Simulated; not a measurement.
# GaN (F-43m): C_Ga, q = 0, part 2 of 2

Aim: the structure, spin and electronic states of C_Ga in GaN (F-43m) with charge 0. The model is a cell of 54 host atoms with 1 Ga taken out and 1 C put in.

Plane-wave PAW DFT, r2SCAN; relaxation and single points of a defect supercell.

So far: The starting structure; Geometry, r2SCAN.

**3. Single point**

Level of this step: plane-wave PAW DFT, r2SCAN; single point of a neutral defect supercell on the structure relaxed with r2SCAN; PAW set soft_1.

This run also reports how far each state near the gap is spread, and the spin density at the nuclei.

Input file q0_M1.point/input.yaml:

```yaml
crystal:
  checkpoint: "../q0_M1.relax.run"
  host: checkpoint
basis:
  ecutwfc: 500
  xc_grid: 2
hamiltonian:
  xc: r2scan
  pseudopotentials: { kind: paw, paw: { folder: soft_1 } }
kpoints:
  mp_grid: { grid: [2, 2, 2], shift: [0.5, 0.5, 0.5] }
magnetization:
  spin_polarized: true
  initial_magnetization: 1
  spin_locking: { lock_magnetization: hard }
scf:
  occupations: { method: fixed }
  max_iter: 60
output:
  forces: true
  eigenvalues: true
  charged_corrections:
    epsilon: 6.0
    static_epsilon: 10.56
    defect_position: [0.333333, 0.666667, 0.666667]
  eigenstates: { localisation: true }
  populations: true
  efg: {}
checkpoint:
  read: "../q0_M1.relax.run"
  write: "../q0_M1.point.run"
  compress: false
  write_wavefunctions: false
  write_every: 100000
```

Command:

```sh
> dft run input.yaml --threads 4 --pin off --max-ram 7536MiB --backend cpu --events-out ev --progress --plain --runs-dir out
```

Numbers of over 12 decimals in the logs are rounded to 6 here.

Log:

```text
[...]
crystal.checkpoint: the structure is that of <dir>, a `relax` run, at its step 8: its result, under r2scan at a charge of 0 e; 54 atoms read, 0 with a starting moment; crystal.structure_sha256 for this input is
[...]
Crystal: 54 atoms, lattice volume = 614.353 Å³
Basis set: ecut = 500 eV, 15593 PW (Γ), exchange–correlation on 144×144×144 points (8 copies of the dense FFT grid, shifted against one another)
Bands: 293, of which v1, the nominal top of the filled ones, is band 239 counted from 1 (238 counted from 0)
Symmetry: 1 space group operations
[...]
k-points: 4 of 8 (time reversal used)
[...]
Stability of the state it starts from, as read at its close in the collinear treatment: not read, because the mixer in use, unlike msr1, does not test its closes by its own steps (another_mixer); its run was given moments
Starting moments: Σ|m| = 1 μB on 54 of 54 sites; this step starts from the density that it was given
[...]
SCF iter   1: F=—  HF=-109216.821534 eV  |F-HF|=—  |Δ(HF+E_count)|=         —  Δρ=1.05e-6 (↑1.03e-6 ↓1.05e-6)  dr2=1.75e-8  dr2_τ=1.11e-10  dr2_m=1.65e-11  M=1.000 μB ∫|m|=1.113 μB  β_m=1.20  ethr=1.29e-11  ⟨swp⟩=3.0  Hψ=5770  notcnv=0
[...]
SCF iter   2: F=-109216.821534 eV  HF=-109216.821534 eV  |F-HF|=2.00e-8  |Δ(HF+E_count)|=   1.97e-8  Δρ=8.22e-7 (↑8.22e-7 ↓8.20e-7)  dr2=1.08e-8  dr2_τ=6.44e-11  dr2_m=2.49e-12  M=1.000 μB ∫|m|=1.113 μB  ethr=3.68e-12  ⟨swp⟩=2.1  Hψ=4285  notcnv=0
SCF 1 converged in 2 iterations: F = -109216.821534 eV  dr2 = 1.08e-8
[...]
this state was not tested for a lower state beside it, because the mixer in use, unlike msr1, does not test its closes by its own steps (another_mixer; see scf.mixing.algorithm and scf.lower_state_search)
SCF converged after 2 iterations
Magnetization: 1.0000 μB (239.0000 up, 238.0000 down)
Absolute magnetization: 1.0929 μB (∫|ρ↑−ρ↓|, with the PAW one-centre terms)
[...]
Per-site moments (μB) at R_I (Å): [(0.000131457, 0.802204), (0.00752143, 0.802236), (0.000139814, 0.802185), [... 51 left out ...]
Free energy (F): -109216.821534 eV
[...]
Internal energy: -109216.821534 eV  (E = F + TS)
E sigma→0 (E₀):  -109216.821534 eV
Fermi energy:    12.025720 (↑ 12.313201, ↓ 9.149888) eV
[...]
--- Forces (eV/Å), atoms counted from 1 ---
  atom   1  Ga     0.00128445    -0.00024099     0.00020038
  atom   2  N      0.00070169    -0.00101143    -0.00008621
  [... 2 atoms left out ...]
  atom   5  Ga     0.00016276     0.00061842     0.00306738
  [... 7 atoms left out ...]
  atom  13  Ga     0.00032265     0.00281012    -0.00038802
  [... 4 atoms left out ...]
  atom  18  N      0.00578513    -0.00697431    -0.00414769
  [... 4 atoms left out ...]
  atom  23  Ga    -0.00651385     0.00952350    -0.00326605
  [... 1 atom left out ...]
  atom  25  Ga    -0.00617063    -0.00378977     0.00431936
  [... 4 atoms left out ...]
  atom  30  N     -0.00285749     0.00271832    -0.00599998
  atom  31  Ga    -0.00559821    -0.00529684     0.00951355
  [... 2 atoms left out ...]
  atom  34  N     -0.00111188    -0.00813285    -0.00200298
  atom  35  C     -0.00364799     0.00139664     0.00271450
  atom  36  N      0.00709467     0.00188413     0.00093496
  [... 18 atoms left out ...]
  max |Σ_I F_I| component: 2.83e-3 eV/Å
--- PAW observables at the nuclei: V_zz in 10²¹ V/m², potentials from the cell's mean, atoms counted from 1 ---
  [... 8 lines on atoms farther from the defect left out ...]
  atom   5  Ga V_zz =    -3.719276   η = 0.9775   by run symmetry: allowed
            electrostatic potential = -4134.740562 V   contact ρ = 191347.230084 e/Å³   contact ρ_s (e/Å³): all electrons +1.410681, valence +1.387294
  [... 14 lines on atoms farther from the defect left out ...]
  atom  13  Ga V_zz =    -3.711914   η = 0.9782   by run symmetry: allowed
[...]
atom  18  N  V_zz =    +6.400191   η = 0.0037   by run symmetry: allowed
[...]
atom  23  Ga V_zz =    -3.749034   η = 0.9617   by run symmetry: allowed
[...]
atom  25  Ga V_zz =    -3.737466   η = 0.9771   by run symmetry: allowed
[...]
atom  30  N  V_zz =    +6.402188   η = 0.0035   by run symmetry: allowed
[...]
atom  31  Ga V_zz =    -3.741046   η = 0.9655   by run symmetry: allowed
[...]
atom  34  N  V_zz =    +6.406013   η = 0.0036   by run symmetry: allowed
[...]
atom  35  C  V_zz =    +0.105978   η = 0.0654   by run symmetry: allowed
[...]
atom  36  N  V_zz =    +6.458290   η = 0.0001   by run symmetry: allowed
[...]
--- Band table (eV; the first three rows and the last of 8) ---
[...]
[... further k-points left out ...]
--- Löwdin populations: 54 sites ---
  site symbol       q [e]    m [muB]
     0     Ga     12.1670     0.0025
     1      N      5.8086     0.0092
  [... 2 atoms left out ...]
     4     Ga     12.2024     0.0375
  [... 7 atoms left out ...]
    12     Ga     12.2024     0.0375
  [... 4 atoms left out ...]
    17      N      5.5891     0.0325
  [... 4 atoms left out ...]
    22     Ga     12.2025     0.0370
  [... 1 atom left out ...]
    24     Ga     12.2022     0.0372
  [... 4 atoms left out ...]
    29      N      5.5892     0.0323
    30     Ga     12.2026     0.0370
  [... 2 atoms left out ...]
    33      N      5.5893     0.0324
    34      C      3.5887     0.0790
    35      N      5.5890     0.0317
  [... 18 atoms left out ...]
  spilling = 0.001750 (of n_electrons = 477.000000)
```

It took 2 min on 4 threads of Arm Neoverse V1, shared host; peak memory 4.7 GiB.

States next to the filling edge at the first k-point, on the run's own zero (eigenstates.tsv). The participation number counts the atoms that a state is spread over, of 54; bands count from 0.

| spin | band | energy (eV) | occupation | participation | largest share on | share |
| --- | --- | --- | --- | --- | --- | --- |
| down | 232 | 8.504 | 1.00 | 28.2 | N2 | 0.09 |
| down | 233 | 8.580 | 1.00 | 25.6 | N30 | 0.08 |
| down | 234 | 8.730 | 1.00 | 33.0 | N36 | 0.06 |
| down | 235 | 8.731 | 1.00 | 33.0 | N36 | 0.06 |
| down | 236 | 9.150 | 1.00 | 33.6 | N2 | 0.05 |
| down | 237 | 9.150 | 1.00 | 33.6 | N40 | 0.05 |
| down | 238 | 11.738 | 0.00 | 45.5 | N20 | 0.03 |
| down | 239 | 12.991 | 0.00 | 41.2 | C35 | 0.06 |
| down | 240 | 13.380 | 0.00 | 29.9 | Ga5 | 0.07 |
| down | 241 | 13.381 | 0.00 | 29.9 | Ga13 | 0.07 |
| down | 242 | 13.563 | 0.00 | 41.9 | C35 | 0.05 |
| up | 233 | 8.550 | 1.00 | 26.5 | N30 | 0.07 |
| up | 234 | 8.702 | 1.00 | 33.4 | N36 | 0.06 |
| up | 235 | 8.703 | 1.00 | 33.4 | N36 | 0.06 |
| up | 236 | 9.126 | 1.00 | 33.5 | N2 | 0.05 |
| up | 237 | 9.126 | 1.00 | 33.5 | N40 | 0.05 |
| up | 238 | 11.585 | 1.00 | 42.9 | C35 | 0.03 |
| up | 239 | 12.845 | 0.00 | 40.6 | C35 | 0.06 |
| up | 240 | 13.206 | 0.00 | 28.1 | Ga5 | 0.07 |
| up | 241 | 13.208 | 0.00 | 28.2 | Ga13 | 0.07 |
| up | 242 | 13.453 | 0.00 | 41.7 | C35 | 0.05 |
| up | 243 | 13.880 | 0.00 | 44.9 | Ga49 | 0.03 |

Löwdin populations of the atoms near the centre, and their excess over far atoms of the same element, which can also hold differences between inequivalent host sites (the log counts sites from 0):

| atom | distance from the centre (Å) | electrons | excess |
| --- | --- | --- | --- |
| C35 | 0.00 | 3.589 | - |
| N18 | 1.57 | 5.589 | -0.210 |
| N36 | 1.57 | 5.589 | -0.210 |
| N30 | 1.57 | 5.589 | -0.210 |
| N34 | 1.58 | 5.589 | -0.210 |
| Ga13 | 3.12 | 12.202 | 0.034 |
| Ga5 | 3.12 | 12.202 | 0.034 |
| Ga31 | 3.12 | 12.203 | 0.034 |

The largest moments in the atoms' spheres: C35 0.06, N18 0.02, N34 0.02, N36 0.02, N30 0.02, N54 0.02 μB.

Contact couplings A = (2/3) μ0 ge μB gN μN ρs / (2S h), for each element's most abundant magnetic isotope:

| atom | isotope | distance from the centre (Å) | contact spin density (e/Å³) | A (MHz) |
| --- | --- | --- | --- | --- |
| Ga53 | 69Ga | 3.12 | 1.43 | 228.4 |
| Ga31 | 69Ga | 3.12 | 1.43 | 227.6 |
| Ga23 | 69Ga | 3.12 | 1.42 | 227.1 |
| Ga13 | 69Ga | 3.12 | 1.41 | 225.0 |
| Ga5 | 69Ga | 3.12 | 1.41 | 224.9 |
| Ga51 | 69Ga | 3.13 | 1.41 | 224.8 |
| Ga47 | 69Ga | 3.13 | 1.40 | 224.0 |
| Ga21 | 69Ga | 3.13 | 1.40 | 223.8 |
| Ga25 | 69Ga | 3.12 | 1.40 | 223.3 |
| Ga17 | 69Ga | 3.12 | 1.37 | 219.0 |

From the caveats of place-levels on the r2SCAN run of this state at a 2×2×2 shifted mesh, each cut to its opening words:

- charge 0 (1 μB): a band-filling correction moves a carrier to the host's band edge, which changes its energy by -0.533 eV
- charge 0 (1 μB): its alignment with the host at atomic sites is doubtful: the mean over the far sites moves by -0.1441 eV from their farther parts to their nearer, more than [...]
- charge 0 (1 μB): flagged: stability check not made

**4. Results**

| Property | Result |
| --- | --- |
| charge | 0 |
| total moment | 1.00 μB, locked in the input |
| energy gained in the first finished relaxation of this state as set up | 2.79 eV, from the randomly displaced start |
| largest displacement from the ideal sites | 0.38 Å |
| neighbours of C35 | N 1.57, N 1.57, N 1.57, N 1.57, Ga 3.12, Ga 3.12, Ga 3.12, Ga 3.12, Ga 3.12, Ga 3.12, Ga 3.12, Ga 3.12, Ga 3.12, Ga 3.12 Å |
| move of C35 off its site | 0.00 Å |
| states at the filling edge | highest filled above lowest empty |

In words: At charge 0 the cell relaxes by 2.79 eV from its start (a figure that depends in part on that start) in its first finished relaxation; after the last one (r2SCAN) atoms stand up to 0.38 Å from the ideal sites. place-levels (r2SCAN) holds charge 0 at 1 μB, and puts (+1/0) at 2.25 eV (with band filling) and (0/−1) at 3.97 eV (with band filling) above the valence top, with a gap of 2.17 eV. The energy fell by 2.792 eV from the randomly displaced start; against the sites as typed, N18 ends farthest off, by 0.38 Å, once the mean shift is taken out. Under r2SCAN at a 2×2×2 shifted mesh, the highest filled level lies above the lowest empty one, over k-points or spin channels, which fixed occupations don't describe. Under r2SCAN at a 2×2×2 shifted mesh, the place-levels run that reads this state adds a band-filling term of -0.53 eV, which it does where it finds carriers beyond a band edge of the host. Under r2SCAN the spin or a carrier reads as spread out; as far as it is, those hyperfine couplings shrink as the cell grows and aren't those of a centre alone. What this leaves open: r2SCAN makes the gap too small and tends to spread out bound carriers.

[Logs are printed without paths, hosts, clocks, repeated set-up lines and the standing remarks that a program may print on its own settings, such as how far it seeks lower states.]

[Hosts, paths, dates, database ids (printed as entryN), source tags and the programs' standing remarks are cut or masked in the printed files.]

[A defect's name tells the site on which it was built; relaxed atoms can leave that site.]

[For some hosts the program warned that the k-mesh of the response run may be too coarse for force constants and the static dielectric constant; such warnings are not shown here.]
